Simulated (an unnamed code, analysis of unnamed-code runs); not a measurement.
# Preparing SrCl2 (Fm-3m) as a host crystal, part 2 of 2

Aim: the runs on the perfect crystal SrCl2 (Fm-3m) that a defect calculation needs first.

unnamed code; plane-wave PAW DFT, r2SCAN; relaxation of the host's cell and atoms (the session's first sound run).

So far. Step 2 (Host cell relaxation): Little changed from the start: no atom moved by 0.005 Å and no cell edge by 0.1 %.

### 6. Defect free supercell relaxed from displaced atoms

This step: plane-wave PAW DFT, r2SCAN; relaxation of the defect-free supercell from random displacements, a test of the host's stability (unnamed code).

pristine.rattled/input.yaml reads:

```yaml
crystal:
  lattice:
    - [-6.994454565, 6.994454565, 6.994454565]
    - [6.994454565, -6.994454565, 6.994454565]
    - [6.994454565, 6.994454565, -6.994454565]
  atoms:
    - { symbol: Sr, position: [0.0, 0.0, 0.0] }
    - { symbol: Sr, position: [0.0, 0.25, 0.75] }
    - { symbol: Sr, position: [0.0, 0.5, 0.5] }
    - { symbol: Sr, position: [0.0, 0.75, 0.25] }
    - { symbol: Sr, position: [0.25, 0.0, 0.75] }
    - { symbol: Sr, position: [0.25, 0.25, 0.5] }
    - { symbol: Sr, position: [0.25, 0.5, 0.25] }
    - { symbol: Sr, position: [0.25, 0.75, 0.0] }
    - { symbol: Sr, position: [0.5, 0.0, 0.5] }
    - { symbol: Sr, position: [0.5, 0.25, 0.25] }
    - { symbol: Sr, position: [0.5, 0.5, 0.0] }
    - { symbol: Sr, position: [0.5, 0.75, 0.75] }
    - { symbol: Sr, position: [0.75, 0.0, 0.25] }
    - { symbol: Sr, position: [0.75, 0.25, 0.0] }
    - { symbol: Sr, position: [0.75, 0.5, 0.75] }
    - { symbol: Sr, position: [0.75, 0.75, 0.5] }
    - { symbol: Cl, position: [0.0, 0.0, 0.25] }
    - { symbol: Cl, position: [0.0, 0.25, 0.0] }
    - { symbol: Cl, position: [0.0, 0.5, 0.75] }
    - { symbol: Cl, position: [0.0, 0.75, 0.5] }
    - { symbol: Cl, position: [0.25, 0.0, 0.0] }
    - { symbol: Cl, position: [0.25, 0.25, 0.75] }
    - { symbol: Cl, position: [0.25, 0.5, 0.5] }
    - { symbol: Cl, position: [0.25, 0.75, 0.25] }
    - { symbol: Cl, position: [0.5, 0.0, 0.75] }
    - { symbol: Cl, position: [0.5, 0.25, 0.5] }
    - { symbol: Cl, position: [0.5, 0.5, 0.25] }
    - { symbol: Cl, position: [0.5, 0.75, 0.0] }
    - { symbol: Cl, position: [0.75, 0.0, 0.5] }
    - { symbol: Cl, position: [0.75, 0.25, 0.25] }
    - { symbol: Cl, position: [0.75, 0.5, 0.0] }
    - { symbol: Cl, position: [0.75, 0.75, 0.75] }
    - { symbol: Cl, position: [0.0, 0.0, 0.75] }
    - { symbol: Cl, position: [0.0, 0.25, 0.5] }
    - { symbol: Cl, position: [0.0, 0.5, 0.25] }
    - { symbol: Cl, position: [0.0, 0.75, 0.0] }
    - { symbol: Cl, position: [0.25, 0.0, 0.5] }
    - { symbol: Cl, position: [0.25, 0.25, 0.25] }
    - { symbol: Cl, position: [0.25, 0.5, 0.0] }
    - { symbol: Cl, position: [0.25, 0.75, 0.75] }
    - { symbol: Cl, position: [0.5, 0.0, 0.25] }
    - { symbol: Cl, position: [0.5, 0.25, 0.0] }
    - { symbol: Cl, position: [0.5, 0.5, 0.75] }
    - { symbol: Cl, position: [0.5, 0.75, 0.5] }
    - { symbol: Cl, position: [0.75, 0.0, 0.0] }
    - { symbol: Cl, position: [0.75, 0.25, 0.75] }
    - { symbol: Cl, position: [0.75, 0.5, 0.5] }
    - { symbol: Cl, position: [0.75, 0.75, 0.25] }
basis:
  ecutwfc: 500
  xc_grid: 2
hamiltonian:
  xc: r2scan
kpoints:
  mp_grid: { grid: [1, 1, 1] }
scf:
  occupations: { method: fermi_dirac, width: 0.01 }
  max_iter: 80
output:
  forces: true
relax:
  f_tol: 0.01
  max_steps: 120
  random_displacement: { amplitude: 0.08, seed: 57 }
checkpoint:
  write: "../pristine.rattled.run"
  compress: false
  write_wavefunctions: false
  write_every: 100000
```

On the command line:

```console
dft run input.yaml --threads 4 --pin off --max-ram 7536MiB --backend cpu --events-out ev --progress --plain --runs-dir out
```

Numbers of over 12 decimals in the logs are rounded to 6 here.

Output:

```text
[...]
Crystal: 48 atoms, lattice volume = 1368.742 Å³
Basis set: ecut = 500 eV, 34881 PW (Γ), exchange–correlation on 180×180×180 points (8 copies of the dense FFT grid, shifted against one another)
Bands: 240, of which v1, the nominal top of the filled ones, is band 192 counted from 1 (191 counted from 0)
Symmetry: 1 space group operations
k-points: 1
[...]
SCF iter   1: F=—  HF=-91690.051488 eV  |F-HF|=—  |Δ(HF+E_count)|=         —  Δρ=3.94e-3  dr2=1.26e-1  dr2_τ=1.29e-1  ethr=1.77e-3  ⟨swp⟩=13.0  Hψ=1467  notcnv=0  defer=3
[...]
SCF iter   6: F=-91690.783405 eV  HF=-91690.783405 eV  |F-HF|=1.11e-7  |Δ(HF+E_count)|=   2.90e-6  Δρ=3.38e-6  dr2=3.04e-7  dr2_τ=3.74e-8  ethr=6.51e-10  ⟨swp⟩=4.0  Hψ=706  notcnv=0
SCF 1 converged in 6 iterations: F = -91690.783405 eV  dr2 = 3.04e-7
[...]
relax step   1: F+E_penalty+E_count = -91690.78340467 eV  Δ(F+E_penalty+E_count) = +0.000e0 eV  max|allowed force component| = 4.558e-1 eV/Å  Δτ_max = 0.0000 Å  (6 SCF iters, dr2 threshold 2.50e-6 eV, accepted)
[...]
relax step   2: F+E_penalty+E_count = -91691.21213221 eV  Δ(F+E_penalty+E_count) = -4.287e-1 eV  max|allowed force component| = 1.685e-1 eV/Å  Δτ_max = 0.1350 Å  (6 SCF iters, dr2 threshold 1.30e-5 eV, accepted)
relax step   3: F+E_penalty+E_count = -91691.26932593 eV  Δ(F+E_penalty+E_count) = -5.719e-2 eV  max|allowed force component| = 3.975e-3 eV/Å  Δτ_max = 0.0492 Å  (6 SCF iters, dr2 threshold 1.78e-6 eV, accepted)
[...]
SCF iter   2: F=-91691.269326 eV  HF=-91691.269326 eV  |F-HF|=6.01e-8  |Δ(HF+E_count)|=   7.05e-8  Δρ=1.68e-6  dr2=5.37e-8  dr2_τ=1.62e-9  ethr=2.60e-11  ⟨swp⟩=2.0  Hψ=662  notcnv=0
SCF 4 converged in 2 iterations: F = -91691.269326 eV  dr2 = 5.37e-8
relax step   4: F+E_penalty+E_count = -91691.26932595 eV  Δ(F+E_penalty+E_count) = -2.733e-8 eV  max|allowed force component| = 3.934e-3 eV/Å  Δτ_max = 0.0000 Å  (2 SCF iters, accepted)
[...]
SCF iter   2: F=-91691.269326 eV  HF=-91691.269326 eV  |F-HF|=2.96e-8  |Δ(HF+E_count)|=   3.64e-8  Δρ=1.02e-6  dr2=2.25e-8  dr2_τ=4.38e-10  ethr=1.39e-11  ⟨swp⟩=3.0  Hψ=608  notcnv=0
SCF 5 converged in 2 iterations: F = -91691.269326 eV  dr2 = 2.25e-8
SCF converged after 2 iterations
Free energy (F): -91691.269326 eV
[...]
Internal energy: -91691.269326 eV  (E = F + TS)
E sigma→0 (E₀):  -91691.269326 eV
Fermi energy:    5.633588 eV
[...]
--- Forces (eV/Å), atoms counted from 1 ---
  atom   1  Sr     0.00098978     0.00391657     0.00098443
  atom   2  Sr    -0.00016317     0.00082031    -0.00008035
  atom   3  Sr     0.00010634     0.00126922     0.00097400
  atom   4  Sr     0.00056336    -0.00169295    -0.00075168
  atom   5  Sr    -0.00041496    -0.00027715    -0.00211921
  atom   6  Sr     0.00166397     0.00104584    -0.00065634
  atom   7  Sr     0.00070465    -0.00057024    -0.00224292
  atom   8  Sr    -0.00236710     0.00155254    -0.00042537
  atom   9  Sr     0.00130757    -0.00158712     0.00033093
  atom  10  Sr     0.00277195    -0.00127385     0.00240307
  atom  11  Sr     0.00090411     0.00105898    -0.00121317
  atom  12  Sr    -0.00000944     0.00042202     0.00238700
  atom  13  Sr    -0.00221365    -0.00250423    -0.00099134
  atom  14  Sr    -0.00277352    -0.00031093    -0.00199196
  atom  15  Sr    -0.00244565    -0.00033821    -0.00151671
  atom  16  Sr    -0.00077901     0.00031844    -0.00034682
  atom  17  Cl     0.00177718     0.00025886     0.00352118
  atom  18  Cl     0.00055206     0.00034474    -0.00056061
  atom  19  Cl     0.00154647    -0.00011918    -0.00353830
  atom  20  Cl    -0.00141090     0.00117552    -0.00229558
  atom  21  Cl    -0.00055351     0.00131432    -0.00181239
  atom  22  Cl     0.00032237    -0.00024197     0.00103724
  atom  23  Cl    -0.00133787     0.00212092     0.00339746
  atom  24  Cl     0.00039362    -0.00248871     0.00191545
  atom  25  Cl    -0.00215314    -0.00183625    -0.00363512
  atom  26  Cl    -0.00292595    -0.00170876    -0.00075398
  atom  27  Cl     0.00200751     0.00048908     0.00235655
  atom  28  Cl    -0.00214357     0.00165317     0.00048380
  atom  29  Cl     0.00142905    -0.00019060     0.00112637
  atom  30  Cl     0.00120525    -0.00147654     0.00143612
  atom  31  Cl     0.00160249     0.00082222    -0.00129032
  atom  32  Cl    -0.00000864    -0.00144049     0.00060404
  atom  33  Cl    -0.00054036    -0.00008017    -0.00097534
  atom  34  Cl     0.00141886    -0.00062143     0.00038151
  atom  35  Cl    -0.00124232    -0.00030373     0.00134649
  atom  36  Cl     0.00133642    -0.00287405    -0.00179843
  atom  37  Cl     0.00007139    -0.00052927    -0.00156734
  atom  38  Cl     0.00039964     0.00030909     0.00312085
  atom  39  Cl     0.00116361     0.00088145     0.00017042
  atom  40  Cl    -0.00176333     0.00215234    -0.00237667
  atom  41  Cl    -0.00249579    -0.00042355     0.00218668
  atom  42  Cl     0.00006285    -0.00201458    -0.00101626
  atom  43  Cl    -0.00136636     0.00220841     0.00109114
  atom  44  Cl     0.00011397    -0.00178750     0.00255478
  atom  45  Cl    -0.00096752    -0.00052267     0.00066729
  atom  46  Cl     0.00132403     0.00018982    -0.00277544
  atom  47  Cl     0.00051272     0.00101506    -0.00122233
  atom  48  Cl     0.00318562     0.00159374     0.00294232
  max |Σ_I F_I| component: 6.39e-4 eV/Å
--- Relaxed structure (4 steps of the walk, 4 accepted, 0 SCFs on fresh bases) ---
  F+E_penalty+E_count = -91691.26932595 eV   max|allowed force component| = 3.934e-3 eV/Å
  atoms:
    - { symbol: Sr, position: [0.000706, 0.001046, 0.000409] }
    - { symbol: Sr, position: [0.000917, 0.251149, 0.750486] }
    - { symbol: Sr, position: [0.000796, 0.501160, 0.500488] }
    - { symbol: Sr, position: [0.000965, 0.751081, 0.250564] }
    - { symbol: Sr, position: [0.251097, 0.001377, 0.750600] }
    - { symbol: Sr, position: [0.250805, 0.251026, 0.500431] }
    - { symbol: Sr, position: [0.250892, 0.501023, 0.250537] }
    - { symbol: Sr, position: [0.250915, 0.751294, 0.000593] }
    - { symbol: Sr, position: [0.501031, 0.001127, 0.500693] }
    - { symbol: Sr, position: [0.500825, 0.250979, 0.250575] }
    - { symbol: Sr, position: [0.500799, 0.501089, 0.000419] }
    - { symbol: Sr, position: [0.500754, 0.751135, 0.750606] }
    - { symbol: Sr, position: [0.750872, 0.001046, 0.250641] }
    - { symbol: Sr, position: [0.751072, 0.251332, 0.000667] }
    - { symbol: Sr, position: [0.751048, 0.501329, 0.750606] }
    - { symbol: Sr, position: [0.750812, 0.751033, 0.500483] }
    - { symbol: Cl, position: [0.000584, 0.000734, 0.250448] }
    - { symbol: Cl, position: [0.000947, 0.251159, 0.000565] }
    - { symbol: Cl, position: [0.001090, 0.501335, 0.750430] }
    - { symbol: Cl, position: [0.000986, 0.751409, 0.500575] }
    - { symbol: Cl, position: [0.250966, 0.001342, 0.000489] }
    - { symbol: Cl, position: [0.250899, 0.251045, 0.750498] }
    - { symbol: Cl, position: [0.250581, 0.501001, 0.500473] }
    - { symbol: Cl, position: [0.250971, 0.750921, 0.250671] }
    - { symbol: Cl, position: [0.501253, 0.001500, 0.750754] }
    - { symbol: Cl, position: [0.501113, 0.251419, 0.500872] }
    - { symbol: Cl, position: [0.500543, 0.500812, 0.250408] }
    - { symbol: Cl, position: [0.500769, 0.751284, 0.000634] }
    - { symbol: Cl, position: [0.750797, 0.000864, 0.500434] }
    - { symbol: Cl, position: [0.750831, 0.250923, 0.250594] }
    - { symbol: Cl, position: [0.750949, 0.501178, 0.000295] }
    - { symbol: Cl, position: [0.750921, 0.751094, 0.750645] }
    - { symbol: Cl, position: [0.000857, 0.001154, 0.750530] }
    - { symbol: Cl, position: [0.000832, 0.250976, 0.500506] }
    - { symbol: Cl, position: [0.000740, 0.501094, 0.250567] }
    - { symbol: Cl, position: [0.001245, 0.751273, 0.000685] }
    - { symbol: Cl, position: [0.251081, 0.001182, 0.500485] }
    - { symbol: Cl, position: [0.250629, 0.250804, 0.250556] }
    - { symbol: Cl, position: [0.250800, 0.501090, 0.000393] }
    - { symbol: Cl, position: [0.250952, 0.751441, 0.750495] }
    - { symbol: Cl, position: [0.500742, 0.001149, 0.250769] }
    - { symbol: Cl, position: [0.501204, 0.251362, 0.000744] }
    - { symbol: Cl, position: [0.500704, 0.501222, 0.750514] }
    - { symbol: Cl, position: [0.500866, 0.750968, 0.500728] }
    - { symbol: Cl, position: [0.750882, 0.001149, 0.000617] }
    - { symbol: Cl, position: [0.751209, 0.251291, 0.750495] }
    - { symbol: Cl, position: [0.750888, 0.501192, 0.500405] }
    - { symbol: Cl, position: [0.750549, 0.750646, 0.250274] }
```

Wall time 14 s (4 threads of AMD EPYC 9R45, shared host); peak memory 1.9 GiB; 53 s of CPU time.

Step by step:

```
step  energy less that of the first step (eV)  largest force component (eV/Å)
   1                                   0.0000                          0.4558
   2                                  -0.4287                          0.1685
   3                                  -0.4859                          0.0040
   4                                  -0.4859                          0.0039
```

The relaxation ends 10 meV an atom lower than the displaced start, with a largest force component of 0.0039 eV/Å.

### 7. Summary of results

```yaml
primitive_cell_vectors_lengths: 4.946, 4.946, 4.946 Å
supercell_relaxed_in_its_symmetry_less_the_displaced_and_relaxed_one: 0.000 eV
energy_an_atom_at_the_zone_centre_alone_less_that_on_the_dense_mesh: 0.004 eV
```

What this shows: Step 6: The energy fell by 0.486 eV from the randomly displaced start; the atoms end within 0.005 Å of the sites as typed, once the mean shift is taken out. The displaced cell ends within 0.01 eV of the symmetric one relaxed in its symmetry, so no lower structure shows in this supercell. All at zero temperature.

[Logs are printed without paths, hosts, clocks, repeated set-up lines and the standing remarks that a program may print on its own settings, such as how far it seeks lower states.]

[Hosts, paths, dates, database ids (printed as entryN), source tags and the programs' standing remarks are cut or masked in the printed files.]

[Runs of the host that timed out are not shown.]

[For some hosts the program warned that the k-mesh of the response run may be too coarse for force constants and the static dielectric constant; such warnings are not always shown.]
